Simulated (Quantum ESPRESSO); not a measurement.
## Germanium: the gap against the share of exact exchange

How does the gap of Germanium depend on the share of exact exchange in a hybrid functional?

Program: Quantum ESPRESSO 7.5. Level of theory: DFT PBE, scalar-relativistic, plane waves, PseudoDojo norm-conserving pseudopotentials, table sr-pbe-0.4.1-standard, in the first sound run; inputs show where later runs differ. Results are calculated unless marked as measured.

## Step 1: The structure

Symmetry: Fd-3m, No. 227, cubic system. Conventional cell: a = 5.658 Å, b = 5.658 Å, c = 5.658 Å, α = 90.00°, β = 90.00°, γ = 90.00°. Nearest to Ge lie 4 Ge at 2.45 Å.

## Step 2: Ground state

The semilocal ground state, on a finer mesh, as the point of departure.

scf.in

```
&control
   calculation = 'scf'
   prefix = 'x'
   outdir = './tmp'
   pseudo_dir = './pseudo'
   tprnfor = .true.
   tstress = .true.
/
&system
   ibrav = 0
   nat = 2
   ntyp = 1
   ecutwfc = 78.0
   occupations = 'smearing'
   smearing = 'mv'
   degauss = 0.02
/
&electrons
   conv_thr = 1.0d-12
   mixing_beta = 0.7
   electron_maxstep = 100
/
ATOMIC_SPECIES
 Ge     72.6300  Ge.upf
CELL_PARAMETERS angstrom
     0.000000000    2.828910000    2.828910000
     2.828910000    0.000000000    2.828910000
     2.828910000    2.828910000    0.000000000
ATOMIC_POSITIONS crystal
 Ge     0.500000000   0.500000000   0.500000000
 Ge     0.750000000   0.750000000   0.750000000
K_POINTS automatic
 12 12 12 0 0 0
```

The run is started by

```sh
> OMP_NUM_THREADS=1 mpirun -n 8 pw.x -nk 8 -in scf.in > scf.out
```

The program printed:

```text
Program PWSCF v.7.5

     This program is part of the open-source Quantum ESPRESSO suite
     for quantum simulation of materials; please cite
         "P. Giannozzi et al., J. Phys.:Condens. Matter 21 395502 (2009);
         "P. Giannozzi et al., J. Phys.:Condens. Matter 29 465901 (2017);
         "P. Giannozzi et al., J. Chem. Phys. 152 154105 (2020);
     in publications or presentations arising from this work. More details at

     Message from routine setup:
     using ibrav=0 with symmetry is DISCOURAGED, use correct ibrav instead

     G-vector sticks info
     --------------------
     sticks:   dense  smooth     PW     G-vecs:    dense   smooth      PW
     Sum        1237    1237    367                28475    28475    4621

     Using Slab Decomposition

     bravais-lattice index     =            0
     lattice parameter (alat)  =       7.5602  a.u.
     unit-cell volume          =     305.5512 (a.u.)^3
     number of atoms/cell      =            2
     number of atomic types    =            1
     number of electrons       =        28.00
     number of Kohn-Sham states=           18
     kinetic-energy cutoff     =      78.0000  Ry
     charge density cutoff     =     312.0000  Ry
     scf convergence threshold =      1.0E-12
     mixing beta               =       0.7000
     number of iterations used =            8  plain     mixing
     Exchange-correlation= PBE
                           (   1   4   3   4   0   0   0)

     celldm(1)=   7.560195  celldm(2)=   0.000000  celldm(3)=   0.000000
     celldm(4)=   0.000000  celldm(5)=   0.000000  celldm(6)=   0.000000

     crystal axes: (cart. coord. in units of alat)
               a(1) = (   0.000000   0.707107   0.707107 )
               a(2) = (   0.707107   0.000000   0.707107 )
               a(3) = (   0.707107   0.707107   0.000000 )

     reciprocal axes: (cart. coord. in units 2 pi/alat)
               b(1) = ( -0.707107  0.707107  0.707107 )
               b(2) = (  0.707107 -0.707107  0.707107 )
               b(3) = (  0.707107  0.707107 -0.707107 )

     PseudoPot. # 1 for Ge read from file:
     ./pseudo/Ge.upf
     Pseudo is Norm-conserving + core correction, Zval = 14.0
     Using radial grid of 1560 points,  6 beta functions with:
                l(1) =   0
                l(2) =   0
                l(3) =   1
                l(4) =   1
                l(5) =   2
                l(6) =   2

     atomic species   valence    mass     pseudopotential
     Ge               14.00    72.63000     Ge( 1.00)

     48 Sym. Ops., with inversion, found (24 have fractional translation)

   Cartesian axes

     site n.     atom                  positions (alat units)
         1        Ge     tau(   1) = (   0.7071068   0.7071068   0.7071068  )
         2        Ge     tau(   2) = (   1.0606602   1.0606602   1.0606602  )

     number of k points=    72  Marzari-Vanderbilt smearing, width (Ry)=  0.0200
                       cart. coord. in units 2pi/alat
        k(    1) = (   0.0000000   0.0000000   0.0000000), wk =   0.0011574
        k(    2) = (   0.0589256   0.0589256  -0.0589256), wk =   0.0092593
        k(    3) = (   0.1178511   0.1178511  -0.1178511), wk =   0.0092593
        k(    4) = (   0.1767767   0.1767767  -0.1767767), wk =   0.0092593
        k(    5) = (   0.2357023   0.2357023  -0.2357023), wk =   0.0092593
        k(    6) = (   0.2946278   0.2946278  -0.2946278), wk =   0.0092593
        k(    7) = (  -0.3535534  -0.3535534   0.3535534), wk =   0.0046296
        k(    8) = (   0.1178511   0.0000000  -0.0000000), wk =   0.0069444
        k(    9) = (   0.1767767   0.0589256  -0.0589256), wk =   0.0277778
        k(   10) = (   0.2357023   0.1178511  -0.1178511), wk =   0.0277778
        k(   11) = (   0.2946278   0.1767767  -0.1767767), wk =   0.0277778
        k(   12) = (   0.3535534   0.2357023  -0.2357023), wk =   0.0277778
        k(   13) = (  -0.2946278  -0.4124790   0.4124790), wk =   0.0277778
        k(   14) = (  -0.2357023  -0.3535534   0.3535534), wk =   0.0277778
        k(   15) = (  -0.1767767  -0.2946278   0.2946278), wk =   0.0277778
        k(   16) = (  -0.1178511  -0.2357023   0.2357023), wk =   0.0277778
[...]
k(   65) = (  -0.2357023  -0.4714045   0.7071068), wk =   0.0277778
        k(   66) = (  -0.1767767  -0.4124790   0.6481812), wk =   0.0555556
        k(   67) = (  -0.1178511  -0.3535534   0.5892557), wk =   0.0277778
        k(   68) = (  -0.1178511  -0.4714045   0.7071068), wk =   0.0277778
        k(   69) = (  -0.0589256  -0.4124790   0.6481812), wk =   0.0555556
        k(   70) = (   0.0000000  -0.3535534   0.5892557), wk =   0.0277778
        k(   71) = (  -0.7071068   0.2357023   0.0000000), wk =   0.0138889
        k(   72) = (  -0.7071068   0.3535534   0.0000000), wk =   0.0069444

     Dense  grid:    28475 G-vectors     FFT dimensions: (  48,  48,  48)

     Initial potential from superposition of free atoms

     starting charge      27.9984, renormalised to      28.0000
     Starting wfcs are   18 randomized atomic wfcs

     per-process dynamical memory:    33.0 Mb

     Self-consistent Calculation

     iteration #  1     ecut=    78.00 Ry     beta= 0.70
     Davidson diagonalization with overlap
     ethr =  1.00E-02,  avg # of iterations =  3.9

     Threshold (ethr) on eigenvalues was too large:
     Diagonalizing with lowered threshold

     Davidson diagonalization with overlap
     ethr =  1.13E-04,  avg # of iterations =  4.3

     total energy              =    -357.28210732 Ry
     estimated scf accuracy    <       0.03383163 Ry

     iteration #  2     ecut=    78.00 Ry     beta= 0.70
     Davidson diagonalization with overlap
     ethr =  1.21E-04,  avg # of iterations =  1.0

     total energy              =    -357.28323443 Ry
     estimated scf accuracy    <       0.00169046 Ry

     iteration #  3     ecut=    78.00 Ry     beta= 0.70
     Davidson diagonalization with overlap
     ethr =  6.04E-06,  avg # of iterations =  3.0

     total energy              =    -357.28335857 Ry
     estimated scf accuracy    <       0.00002870 Ry

     iteration #  4     ecut=    78.00 Ry     beta= 0.70
     Davidson diagonalization with overlap
     ethr =  1.03E-07,  avg # of iterations =  2.4

     total energy              =    -357.28336572 Ry
     estimated scf accuracy    <       0.00000038 Ry

     iteration #  5     ecut=    78.00 Ry     beta= 0.70
     Davidson diagonalization with overlap
     ethr =  1.34E-09,  avg # of iterations =  3.6

     total energy              =    -357.28336593 Ry
[...]
k = 0.1768 0.1768-0.1768 (  3584 PWs)   bands (ev):

   -15.3300 -15.3300 -15.3031 -15.2484 -15.2484 -15.0924 -15.0924 -15.0761
   -15.0328 -15.0328  -2.4771   4.8355   8.6713   8.6713  10.2252  13.1857
    13.1857  15.1909

          k = 0.2357 0.2357-0.2357 (  3561 PWs)   bands (ev):

   -15.3338 -15.3338 -15.2987 -15.2405 -15.2405 -15.0981 -15.0981 -15.0812
   -15.0286 -15.0286  -1.9508   3.4649   8.3871   8.3871   9.9620  13.3283
    13.3283  16.5991

          k = 0.2946 0.2946-0.2946 (  3567 PWs)   bands (ev):

   -15.3357 -15.3357 -15.2954 -15.2363 -15.2363 -15.1008 -15.1008 -15.0851
   -15.0264 -15.0264  -1.4056   2.4038   8.2095   8.2095   9.7924  13.3167
    13.3167  16.7753

          k =-0.3536-0.3536 0.3536 (  3582 PWs)   bands (ev):

   -15.3362 -15.3362 -15.2942 -15.2352 -15.2352 -15.1015 -15.1015 -15.0865
   -15.0257 -15.0257  -1.1306   1.9554   8.1493   8.1493   9.7346  13.2953
    13.2953  16.6994

          k = 0.1179 0.0000-0.0000 (  3571 PWs)   bands (ev):

   -15.3166 -15.3144 -15.3144 -15.2730 -15.2649 -15.0858 -15.0621 -15.0621
   -15.0575 -15.0428  -3.1058   7.9612   9.0845   9.0845  11.1242  11.7718
    12.7185  12.7185

          k = 0.1768 0.0589-0.0589 (  3577 PWs)   bands (ev):

[...]
13.2836  13.5931

          k = 0.2357 0.1179-0.1179 (  3572 PWs)   bands (ev):

[...]
13.7367  14.6173

          k = 0.2946 0.1768-0.1768 (  3554 PWs)   bands (ev):

[...]
13.8853  15.4985

          k = 0.3536 0.2357-0.2357 (  3564 PWs)   bands (ev):

[...]
13.7927  16.4598

          k =-0.2946-0.4125 0.4125 (  3557 PWs)   bands (ev):

[...]
13.6331  16.9772

          k =-0.2357-0.3536 0.3536 (  3549 PWs)   bands (ev):

[...]
13.4978  17.0312

          k =-0.1768-0.2946 0.2946 (  3555 PWs)   bands (ev):

[...]
13.4200  16.5077

          k =-0.1179-0.2357 0.2357 (  3567 PWs)   bands (ev):

[...]
13.4384  15.3869

          k =-0.0589-0.1768 0.1768 (  3566 PWs)   bands (ev):

[...]
k =-0.0000-0.1179 0.1179 (  3581 PWs)   bands (ev):

[...]
k = 0.2357 0.0000-0.0000 (  3575 PWs)   bands (ev):

[...]
k = 0.2946 0.0589-0.0589 (  3568 PWs)   bands (ev):

[...]
k = 0.3536 0.1179-0.1179 (  3555 PWs)   bands (ev):

[...]
k = 0.4125 0.1768-0.1768 (  3552 PWs)   bands (ev):

[...]
k =-0.2357-0.4714 0.4714 (  3548 PWs)   bands (ev):

[...]
k =-0.1768-0.4125 0.4125 (  3554 PWs)   bands (ev):

[...]
k =-0.1179-0.3536 0.3536 (  3550 PWs)   bands (ev):

[...]
k =-0.0589-0.2946 0.2946 (  3561 PWs)   bands (ev):

[...]
k = 0.0000-0.2357 0.2357 (  3561 PWs)   bands (ev):

[...]
k = 0.3536 0.0000 0.0000 (  3543 PWs)   bands (ev):

[...]
k = 0.4125 0.0589-0.0589 (  3554 PWs)   bands (ev):

[...]
k = 0.4714 0.1179-0.1179 (  3551 PWs)   bands (ev):

[...]
k =-0.1768-0.5303 0.5303 (  3560 PWs)   bands (ev):

[...]
k =-0.1179-0.4714 0.4714 (  3556 PWs)   bands (ev):

[...]
k =-0.0589-0.4125 0.4125 (  3551 PWs)   bands (ev):

[...]
k = 0.0000-0.3536 0.3536 (  3555 PWs)   bands (ev):

[...]
k = 0.4714 0.0000-0.0000 (  3535 PWs)   bands (ev):

[...]
k = 0.5303 0.0589-0.0589 (  3540 PWs)   bands (ev):

[...]
k =-0.1179-0.5893 0.5893 (  3541 PWs)   bands (ev):

[...]
k =-0.0589-0.5303 0.5303 (  3545 PWs)   bands (ev):

[...]
k = 0.5893 0.0000-0.0000 (  3531 PWs)   bands (ev):

[...]
k = 0.0000-0.5893 0.5893 (  3552 PWs)   bands (ev):

[...]
k =-0.7071 0.0000 0.0000 (  3540 PWs)   bands (ev):

[...]
k = 0.2357 0.1179 0.0000 (  3560 PWs)   bands (ev):

[...]
k = 0.2946 0.1768-0.0589 (  3561 PWs)   bands (ev):

[...]
k = 0.3536 0.2357-0.1179 (  3560 PWs)   bands (ev):

[...]
k = 0.3536 0.1179 0.0000 (  3553 PWs)   bands (ev):

[...]
k = 0.4125 0.1768-0.0589 (  3548 PWs)   bands (ev):

[...]
k = 0.0000-0.2357 0.3536 (  3556 PWs)   bands (ev):

[...]
k = 0.4714 0.1179-0.0000 (  3550 PWs)   bands (ev):

[...]
k =-0.1179-0.5893 0.7071 (  3541 PWs)   bands (ev):

[...]
k =-0.0589-0.5303 0.6482 (  3542 PWs)   bands (ev):

[...]
k =-0.0000-0.4714 0.5893 (  3556 PWs)   bands (ev):

[...]
k =-0.7071 0.1179-0.0000 (  3554 PWs)   bands (ev):

[...]
k =-0.2357-0.4714 0.7071 (  3547 PWs)   bands (ev):

[...]
13.9085  16.6362

          k =-0.1768-0.4125 0.6482 (  3548 PWs)   bands (ev):

[...]
14.2168  16.8231

          k =-0.1179-0.3536 0.5893 (  3556 PWs)   bands (ev):

[...]
15.6278  15.6522

          k =-0.1179-0.4714 0.7071 (  3543 PWs)   bands (ev):

[...]
14.7775  17.4004

          k =-0.0589-0.4125 0.6482 (  3557 PWs)   bands (ev):

   -15.3609 -15.3547 -15.2399 -15.2018 -15.1835 -15.1575 -15.1506 -15.1206
   -15.0043 -14.9984   0.2277   1.2814   5.4158   6.1587  12.4930  13.8212
    14.4655  15.8406

          k = 0.0000-0.3536 0.5893 (  3549 PWs)   bands (ev):

   -15.3617 -15.3538 -15.2426 -15.1918 -15.1886 -15.1635 -15.1495 -15.1178
   -15.0053 -14.9980   0.0088   1.5122   5.2986   6.3715  12.7416  14.0198
    14.3609  15.6007

          k =-0.7071 0.2357 0.0000 (  3558 PWs)   bands (ev):

   -15.3564 -15.3564 -15.2312 -15.2312 -15.1662 -15.1662 -15.1297 -15.1297
   -15.0023 -15.0023   0.7384   0.7384   5.8247   5.8247  12.2531  12.2531
    16.1276  16.1276

          k =-0.7071 0.3536 0.0000 (  3552 PWs)   bands (ev):

   -15.3593 -15.3593 -15.2184 -15.2184 -15.1703 -15.1703 -15.1381 -15.1381
   -14.9997 -14.9997   0.7638   0.7638   5.6514   5.6514  13.8799  13.8799
    14.2694  14.2694

     the Fermi energy is     9.5795 ev

!    total energy              =    -357.28336593 Ry
     estimated scf accuracy    <          1.3E-13 Ry
     smearing contrib. (-TS)   =       0.00012125 Ry
     internal energy E=F+TS    =    -357.28348718 Ry

     The total energy is F=E-TS. E is the sum of the following terms:
     one-electron contribution =    -183.17819224 Ry
     hartree contribution      =     110.71510132 Ry
     xc contribution           =     -87.31963806 Ry
     ewald contribution        =    -197.50075820 Ry

     convergence has been achieved in   9 iterations

     Forces acting on atoms (cartesian axes, Ry/au):

     atom    1 type  1   force =    -0.00000000    0.00000000   -0.00000000
     atom    2 type  1   force =     0.00000000   -0.00000000   -0.00000000

     Total force =     0.000000     Total SCF correction =     0.000000

     Computing stress (Cartesian axis) and pressure

          total   stress  (Ry/bohr**3)                   (kbar)     P=       37.31
   0.00025363  -0.00000000   0.00000000           37.31       -0.00        0.00
   0.00000000   0.00025363   0.00000000            0.00       37.31        0.00
   0.00000000   0.00000000   0.00025363            0.00        0.00       37.31

     Writing all to output data dir ./tmp/x.save/ :
     XML data file, charge density, pseudopotentials, collected wavefunctions

   JOB DONE.
```

Elapsed: 11 s, on 8 MPI ranks of Arm Neoverse V2, shared host; peak memory 0.08 GiB; 84 s of CPU time.

Numbers from this step:

* free energy: -4861.0878 eV
* energy per atom: -2430.5439 eV
* volume per atom: 22.64 Å³
* pressure: 3.731 GPa
* gap on the ground-state mesh: 0.03160 eV

The run ends at a pressure of 3.73 GPa.

(Continued in part 2 of 3.)

[Launcher and loader lines and one remark on files are left out of these logs.]

[Logs are printed without paths, hosts, clocks, repeated set-up lines and the standing remarks that a program may print on its own settings, such as how far it seeks lower states.]

[Hosts, paths, dates, database ids (printed as entryN), source tags and the programs' standing remarks are cut or masked in the printed files.]
